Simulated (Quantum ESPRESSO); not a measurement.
# Band extrema and thermoelectric coefficients of RbBr

Aim: where do the bands of RbBr have their extrema, how heavy are electrons and holes, and what Seebeck coefficient follows?

Program: Quantum ESPRESSO 7.5. Level of theory: DFT PBE, scalar-relativistic, plane waves, PseudoDojo norm-conserving pseudopotentials. Results are calculated unless marked as measured.

The database entry behind the starting cell differs from later determinations by our own check (about 0.5 % short), so it need not match the best structure at ambient conditions.

### 1. The starting structure

It takes space group Fm-3m (No. 225, cubic). Conventional cell: a = 6.854 Å, b = 6.854 Å, c = 6.854 Å, α = 90.00°, β = 90.00°, γ = 90.00°. Nearest to Rb lie 6 Br at 3.43 Å. Nearest to Br lie 6 Rb at 3.43 Å. Farther neighbours and most contacts between anions are not listed.

As a file:

```cif
data_structure
_symmetry_space_group_name_H-M 'P 1'
_symmetry_Int_Tables_number 1
_cell_length_a 4.8465
_cell_length_b 4.8465
_cell_length_c 4.8465
_cell_angle_alpha 60.000
_cell_angle_beta 60.000
_cell_angle_gamma 60.000
_cell_volume 80.50
loop_
_atom_site_label
_atom_site_type_symbol
_atom_site_fract_x
_atom_site_fract_y
_atom_site_fract_z
_atom_site_occupancy
Rb1 Rb 0.00000 0.00000 0.00000 1
Br2 Br 0.50000 0.50000 0.50000 1
```

### 2. A first look on a coarse mesh

A cheap first run: it tells metal from semiconductor and sets the mesh and the occupations of what follows.

Contents of probe.in:

```
 &control
    calculation='scf',
    prefix='x',
    outdir='./tmp',
    pseudo_dir='./pseudo',
    tprnfor=.true.,
    tstress=.true.,
    verbosity='high',
 /
 &system
    ibrav=0,
    nat=2,
    ntyp=2,
    ecutwfc=46.0,
    occupations='smearing',
    smearing='gaussian',
    degauss=0.01,
 /
 &electrons
    conv_thr=1.0d-07,
    mixing_beta=0.7,
    electron_maxstep=100,
 /
ATOMIC_SPECIES
 Rb     85.4678  Rb.upf
 Br     79.9040  Br.upf
CELL_PARAMETERS angstrom
     0.000000000    3.427000000    3.427000000
     3.427000000    0.000000000    3.427000000
     3.427000000    3.427000000    0.000000000
ATOMIC_POSITIONS crystal
 Rb     0.000000000   0.000000000   0.000000000
 Br     0.500000000   0.500000000   0.500000000
K_POINTS automatic
 4 4 4 0 0 0
```

Started as:

```bash
$ OMP_NUM_THREADS=1 mpirun -n 4 pw.x -nk 4 -in probe.in > probe.out
```

The log of the run:

```text
Program PWSCF v.7.5

     This program is part of the open-source Quantum ESPRESSO suite
     for quantum simulation of materials; please cite
         "P. Giannozzi et al., J. Phys.:Condens. Matter 21 395502 (2009);
         "P. Giannozzi et al., J. Phys.:Condens. Matter 29 465901 (2017);
         "P. Giannozzi et al., J. Chem. Phys. 152 154105 (2020);
     in publications or presentations arising from this work. More details at

     Message from routine setup:
     using ibrav=0 with symmetry is DISCOURAGED, use correct ibrav instead

     G-vector sticks info
     --------------------
     sticks:   dense  smooth     PW     G-vecs:    dense   smooth      PW
     Sum        1069    1069    313                22995    22995    3647

     Using Slab Decomposition

     bravais-lattice index     =            0
     lattice parameter (alat)  =       9.1586  a.u.
     unit-cell volume          =     543.2114 (a.u.)^3
     number of atoms/cell      =            2
     number of atomic types    =            2
     number of electrons       =        16.00
     number of Kohn-Sham states=           12
     kinetic-energy cutoff     =      46.0000  Ry
     charge density cutoff     =     184.0000  Ry
     scf convergence threshold =      1.0E-07
     mixing beta               =       0.7000
     number of iterations used =            8  plain     mixing
     Exchange-correlation= PBE
                           (   1   4   3   4   0   0   0)

     celldm(1)=   9.158576  celldm(2)=   0.000000  celldm(3)=   0.000000
     celldm(4)=   0.000000  celldm(5)=   0.000000  celldm(6)=   0.000000

     crystal axes: (cart. coord. in units of alat)
               a(1) = (   0.000000   0.707107   0.707107 )
               a(2) = (   0.707107   0.000000   0.707107 )
               a(3) = (   0.707107   0.707107   0.000000 )

     reciprocal axes: (cart. coord. in units 2 pi/alat)
               b(1) = ( -0.707107  0.707107  0.707107 )
               b(2) = (  0.707107 -0.707107  0.707107 )
               b(3) = (  0.707107  0.707107 -0.707107 )

     PseudoPot. # 1 for Rb read from file:
     ./pseudo/Rb.upf
     Pseudo is Norm-conserving + core correction, Zval =  9.0
     Using radial grid of 2296 points,  7 beta functions with:
                l(1) =   0
                l(2) =   0
                l(3) =   1
                l(4) =   1
                l(5) =   2
                l(6) =   2
                l(7) =   3

     PseudoPot. # 2 for Br read from file:
     ./pseudo/Br.upf
     Pseudo is Norm-conserving + core correction, Zval =  7.0
     Using radial grid of 1098 points,  6 beta functions with:
                l(1) =   0
                l(2) =   0
                l(3) =   1
                l(4) =   1
                l(5) =   2
                l(6) =   2

     atomic species   valence    mass     pseudopotential
     Rb                9.00    85.46780     Rb( 1.00)
     Br                7.00    79.90400     Br( 1.00)

     48 Sym. Ops., with inversion, found

                                    s                        frac. trans.

      isym =  1     identity

 cryst.   s( 1) = (     1          0          0      )
                  (     0          1          0      )
                  (     0          0          1      )

 cart.    s( 1) = (  1.0000000 -0.0000000  0.0000000 )
                  ( -0.0000000  1.0000000  0.0000000 )
                  ( -0.0000000  0.0000000  1.0000000 )

      isym =  2     180 deg rotation - cart. axis [0,0,1]

 cryst.   s( 2) = (     0          1         -1      )
                  (     1          0         -1      )
                  (     0          0         -1      )

 cart.    s( 2) = ( -1.0000000  0.0000000  0.0000000 )
                  (  0.0000000 -1.0000000  0.0000000 )
                  (  0.0000000 -0.0000000  1.0000000 )

      isym =  3     180 deg rotation - cart. axis [0,1,0]

 cryst.   s( 3) = (     0         -1          1      )
                  (     0         -1          0      )
                  (     1         -1          0      )

 cart.    s( 3) = ( -1.0000000 -0.0000000 -0.0000000 )
                  (  0.0000000  1.0000000 -0.0000000 )
                  (  0.0000000  0.0000000 -1.0000000 )

      isym =  4     180 deg rotation - cart. axis [1,0,0]

 cryst.   s( 4) = (    -1          0          0      )
                  (    -1          0          1      )
                  (    -1          1          0      )

 cart.    s( 4) = (  1.0000000  0.0000000 -0.0000000 )
                  ( -0.0000000 -1.0000000 -0.0000000 )
                  ( -0.0000000 -0.0000000 -1.0000000 )

      isym =  5     180 deg rotation - cart. axis [1,1,0]

 cryst.   s( 5) = (    -1          0          1      )
[...]
cart.    s( 5) = ( -0.0000000  1.0000000 -0.0000000 )
[...]
isym =  6     180 deg rotation - cart. axis [1,-1,0]

 cryst.   s( 6) = (     0         -1          0      )
[...]
cart.    s( 6) = (  0.0000000 -1.0000000 -0.0000000 )
[...]
isym =  7      90 deg rotation - cart. axis [0,0,-1]

 cryst.   s( 7) = (     0          1          0      )
[...]
cart.    s( 7) = (  0.0000000  1.0000000  0.0000000 )
[...]
isym =  8      90 deg rotation - cart. axis [0,0,1]

 cryst.   s( 8) = (     1          0         -1      )
[...]
cart.    s( 8) = ( -0.0000000 -1.0000000  0.0000000 )
[...]
isym =  9     180 deg rotation - cart. axis [1,0,1]

 cryst.   s( 9) = (    -1          1          0      )
[...]
cart.    s( 9) = (  0.0000000  0.0000000  1.0000000 )
[...]
isym = 10     180 deg rotation - cart. axis [-1,0,1]

 cryst.   s(10) = (     0          0         -1      )
[...]
cart.    s(10) = ( -0.0000000  0.0000000 -1.0000000 )
[...]
isym = 11      90 deg rotation - cart. axis [0,1,0]

 cryst.   s(11) = (     0          0          1      )
[...]
cart.    s(11) = ( -0.0000000 -0.0000000  1.0000000 )
[...]
isym = 12      90 deg rotation - cart. axis [0,-1,0]

 cryst.   s(12) = (     1         -1          0      )
[...]
cart.    s(12) = (  0.0000000 -0.0000000 -1.0000000 )
[...]
isym = 13     180 deg rotation - cart. axis [0,1,1]

 cryst.   s(13) = (     1          0          0      )
[...]
cart.    s(13) = ( -1.0000000  0.0000000 -0.0000000 )
[...]
---- Real-time Memory Report at c_bands before calling an iterative solver
            67 MiB given to the printing process from OS
            27 MiB allocation reported by mallinfo(arena+hblkhd)
------------------
     ethr =  6.98E-08,  avg # of iterations =  2.0

     total energy              =     -85.73264205 Ry
     estimated scf accuracy    <       0.00000034 Ry

     iteration #  6     ecut=    46.00 Ry     beta= 0.70
     Davidson diagonalization with overlap

---- Real-time Memory Report at c_bands before calling an iterative solver
            67 MiB given to the printing process from OS
            28 MiB allocation reported by mallinfo(arena+hblkhd)
------------------
     ethr =  2.10E-09,  avg # of iterations =  3.1

     End of self-consistent calculation

          k = 0.0000 0.0000 0.0000 (  2837 PWs)   bands (ev):

   -23.1552 -10.9131  -7.2263  -7.2263  -7.2263   1.2687   1.2687   1.2687
     5.6330   8.5546   8.5546   8.5547

     occupation numbers
     1.0000   1.0000   1.0000   1.0000   1.0000   1.0000   1.0000   1.0000
     0.0000   0.0000   0.0000   0.0000

          k = 0.1768 0.1768-0.1768 (  2860 PWs)   bands (ev):

   -23.1505 -10.9347  -7.2302  -7.2302  -7.2024   0.7094   1.0843   1.0843
     6.9013   8.4208   9.2754   9.2754

     occupation numbers
     1.0000   1.0000   1.0000   1.0000   1.0000   1.0000   1.0000   1.0000
     0.0000   0.0000   0.0000   0.0000

          k =-0.3536-0.3536 0.3536 (  2884 PWs)   bands (ev):

   -23.1458 -10.9559  -7.2340  -7.2340  -7.1786   0.2824   0.9152   0.9152
     8.0836   8.9893  10.7625  10.7626

     occupation numbers
     1.0000   1.0000   1.0000   1.0000   1.0000   1.0000   1.0000   1.0000
     0.0000   0.0000   0.0000   0.0000

          k = 0.3536 0.0000 0.0000 (  2858 PWs)   bands (ev):

   -23.1490 -10.9149  -7.2620  -7.2620  -7.2251   0.6652   1.1703   1.1703
     6.9883   7.5166   9.8916  10.0294

     occupation numbers
     1.0000   1.0000   1.0000   1.0000   1.0000   1.0000   1.0000   1.0000
     0.0000   0.0000   0.0000   0.0000

          k =-0.1768-0.5303 0.5303 (  2864 PWs)   bands (ev):

   -23.1445 -10.9087  -7.3151  -7.2664  -7.2457   0.6082   0.9199   1.0122
     7.7268   8.5939  10.2641  10.6038

     occupation numbers
     1.0000   1.0000   1.0000   1.0000   1.0000   1.0000   1.0000   1.0000
     0.0000   0.0000   0.0000   0.0000

          k = 0.0000-0.3536 0.3536 (  2854 PWs)   bands (ev):

   -23.1459 -10.9288  -7.3074  -7.2346  -7.1974   0.4945   0.9315   1.0209
     8.0153   8.4401   9.9041  10.0164

     occupation numbers
     1.0000   1.0000   1.0000   1.0000   1.0000   1.0000   1.0000   1.0000
     0.0000   0.0000   0.0000   0.0000

          k =-0.7071 0.0000 0.0000 (  2874 PWs)   bands (ev):

   -23.1431 -10.8598  -7.4083  -7.2983  -7.2983   0.7969   1.1105   1.1105
     6.8841   8.4023  10.4688  10.7118

     occupation numbers
     1.0000   1.0000   1.0000   1.0000   1.0000   1.0000   1.0000   1.0000
     0.0000   0.0000   0.0000   0.0000

          k =-0.7071 0.3536 0.0000 (  2872 PWs)   bands (ev):

   -23.1430 -10.8875  -7.3532  -7.3532  -7.2078   0.7775   0.9219   0.9219
     8.3537   8.3537   9.5362   9.8892

     occupation numbers
     1.0000   1.0000   1.0000   1.0000   1.0000   1.0000   1.0000   1.0000
     0.0000   0.0000   0.0000   0.0000

     the Fermi energy is     2.9634 ev

!    total energy              =     -85.73264226 Ry
     estimated scf accuracy    <       0.00000010 Ry
     smearing contrib. (-TS)   =      -0.00000000 Ry
     internal energy E=F+TS    =     -85.73264226 Ry

     The total energy is F=E-TS. E is the sum of the following terms:
     one-electron contribution =     -19.42178717 Ry
     hartree contribution      =      14.75315693 Ry
     xc contribution           =     -24.44510682 Ry
     ewald contribution        =     -56.61890520 Ry

     convergence has been achieved in   6 iterations

     Forces acting on atoms (cartesian axes, Ry/au):

     atom    1 type  1   force =     0.00000000   -0.00000000    0.00000000
     atom    2 type  2   force =     0.00000000    0.00000000   -0.00000000
     The non-local contrib.  to forces
     atom    1 type  1   force =     0.00000000   -0.00000000   -0.00000000
     atom    2 type  2   force =    -0.00000000    0.00000000   -0.00000000
     The ionic contribution  to forces
     atom    1 type  1   force =     0.00000000    0.00000000    0.00000000
     atom    2 type  2   force =     0.00000000   -0.00000000    0.00000000
     The local contribution  to forces
     atom    1 type  1   force =     0.00000000    0.00000000    0.00000000
     atom    2 type  2   force =    -0.00000000   -0.00000000   -0.00000000
     The core correction contribution to forces
     atom    1 type  1   force =    -0.00000000   -0.00000000    0.00000000
     atom    2 type  2   force =    -0.00000000    0.00000000   -0.00000000
     The Hubbard contrib.    to forces
     atom    1 type  1   force =     0.00000000    0.00000000    0.00000000
     atom    2 type  2   force =     0.00000000    0.00000000    0.00000000
     The SCF correction term to forces
     atom    1 type  1   force =     0.00000000    0.00000000   -0.00000000
     atom    2 type  2   force =     0.00000000   -0.00000000   -0.00000000

     Total force =     0.000000     Total SCF correction =     0.000000

     Computing stress (Cartesian axis) and pressure

          total   stress  (Ry/bohr**3)                   (kbar)     P=        9.59
   0.00006522   0.00000000   0.00000000            9.59        0.00        0.00
   0.00000000   0.00006522   0.00000000            0.00        9.59        0.00
   0.00000000   0.00000000   0.00006522            0.00        0.00        9.59

     kinetic stress (kbar)   4224.58     -0.00      0.00
                               -0.00   4224.58     -0.00
                                0.00     -0.00   4224.58

     local   stress (kbar)   -503.08     -0.00     -0.00
                               -0.00   -503.08     -0.00
                               -0.00     -0.00   -503.08

     nonloc. stress (kbar)   1641.40      0.00      0.00
                                0.00   1641.40      0.00
                                0.00      0.00   1641.40

     hartree stress (kbar)   1331.75      0.00      0.00
                                0.00   1331.75      0.00
                                0.00      0.00   1331.75

     exc-cor stress (kbar)   1692.85      0.00     -0.00
                                0.00   1692.85     -0.00
                               -0.00     -0.00   1692.85

     corecor stress (kbar)  -3266.98     -0.00     -0.00
                               -0.00  -3266.98     -0.00
                               -0.00     -0.00  -3266.98

     ewald   stress (kbar)  -5110.92     -0.00      0.00
                               -0.00  -5110.92      0.00
                                0.00      0.00  -5110.92

     hubbard stress (kbar)      0.00      0.00      0.00
                                0.00      0.00      0.00
                                0.00      0.00      0.00

     DFT-D   stress (kbar)      0.00      0.00      0.00
[...]
XDM     stress (kbar)      0.00      0.00      0.00
[...]
dft-nl  stress (kbar)      0.00      0.00      0.00
                                0.00      0.00      0.00
                                0.00      0.00      0.00

     TS-vdW  stress (kbar)      0.00      0.00      0.00
                                0.00      0.00      0.00
                                0.00      0.00      0.00

     MDB     stress (kbar)      0.00      0.00      0.00
                                0.00      0.00      0.00
                                0.00      0.00      0.00

     3D-RISM stress (kbar)      0.00      0.00      0.00
                                0.00      0.00      0.00
                                0.00      0.00      0.00

     Writing all to output data dir ./tmp/x.save/ :
     XML data file, charge density, pseudopotentials, collected wavefunctions

   JOB DONE.
```

Elapsed: 2.3 s, on 4 MPI ranks of Intel Xeon Platinum 8559C (Emerald Rapids), shared host; peak memory 0.08 GiB.

A gap read on the k-mesh alone can miss the band edges.

This step gave:

| Quantity | Value |
| --- | --- |
| free energy | -1166.4520 eV |
| energy per atom | -583.2260 eV |
| volume per atom | 40.25 Å³ |
| pressure | 0.959 GPa |
| gap on the ground-state mesh | 4.364 eV |

The cell starts near rest (1.0 GPa), and the mesh shows a gap of 4.36 eV.

(Part 1 of 3 ends here.)

[Launcher and loader lines and one remark on files are left out of these logs.]

[Logs are printed without paths, hosts, clocks, repeated set-up lines and the standing remarks that a program may print on its own settings, such as how far it seeks lower states.]

[Hosts, paths, dates, database ids (printed as entryN), source tags and the programs' standing remarks are cut or masked in the printed files.]
